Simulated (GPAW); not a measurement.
# Calculated records

**Dielectric function and optical constants of C**

Symmetry: Fd-3m, No. 227, cubic system. The conventional cell has a = 3.567 Å, b = 3.567 Å, c = 3.567 Å, α = 90.00°, β = 90.00°, γ = 90.00°. Nearest to C lie 4 C at 1.54 Å.

| Quantity | Value |
| --- | --- |
| method | DFT, PBE, plane-wave PAW (GPAW data sets), scalar-relativistic, RPA, optical limit (and 2 further levels or steps) |
| program | GPAW 26.7.0 |
| settings of one run | response mesh 17×17×17, line width 0.2 eV, local field cutoff 60 eV, cutoff 500 eV, RPA kernel |
| cost | 3 runs, 23 s in all on 1 thread of Arm Neoverse V1, shared host (the runs of this entry) |
| notes | Excitons and phonon-assisted transitions are missing; PBE gaps are as a rule too small, which pulls the onset down and ε∞ up. Distinct maxima of Im ε, read by a parabola through the highest points, lie at 11.07 eV (20), 11.69 eV (20) and 13.56 eV (8.6). |
| electronic dielectric constant ε∞, mean over x, y and z (by symmetry where fewer were run) (RPA) | 5.78 |
| main peak of Im epsilon, first axis | 11.7 eV |

At this level (PBE, RPA) C has ε∞ = 5.78 and n = 2.41 at 1550 nm, and Im ε peaks at 11.7 eV. On the mesh the gap is 4.13 eV and the least direct gap 5.60 eV, so on this mesh the band edges lie at different points.

[Hosts, paths, dates, database ids (printed as entryN), source tags and the programs' standing remarks are cut or masked in the printed files.]
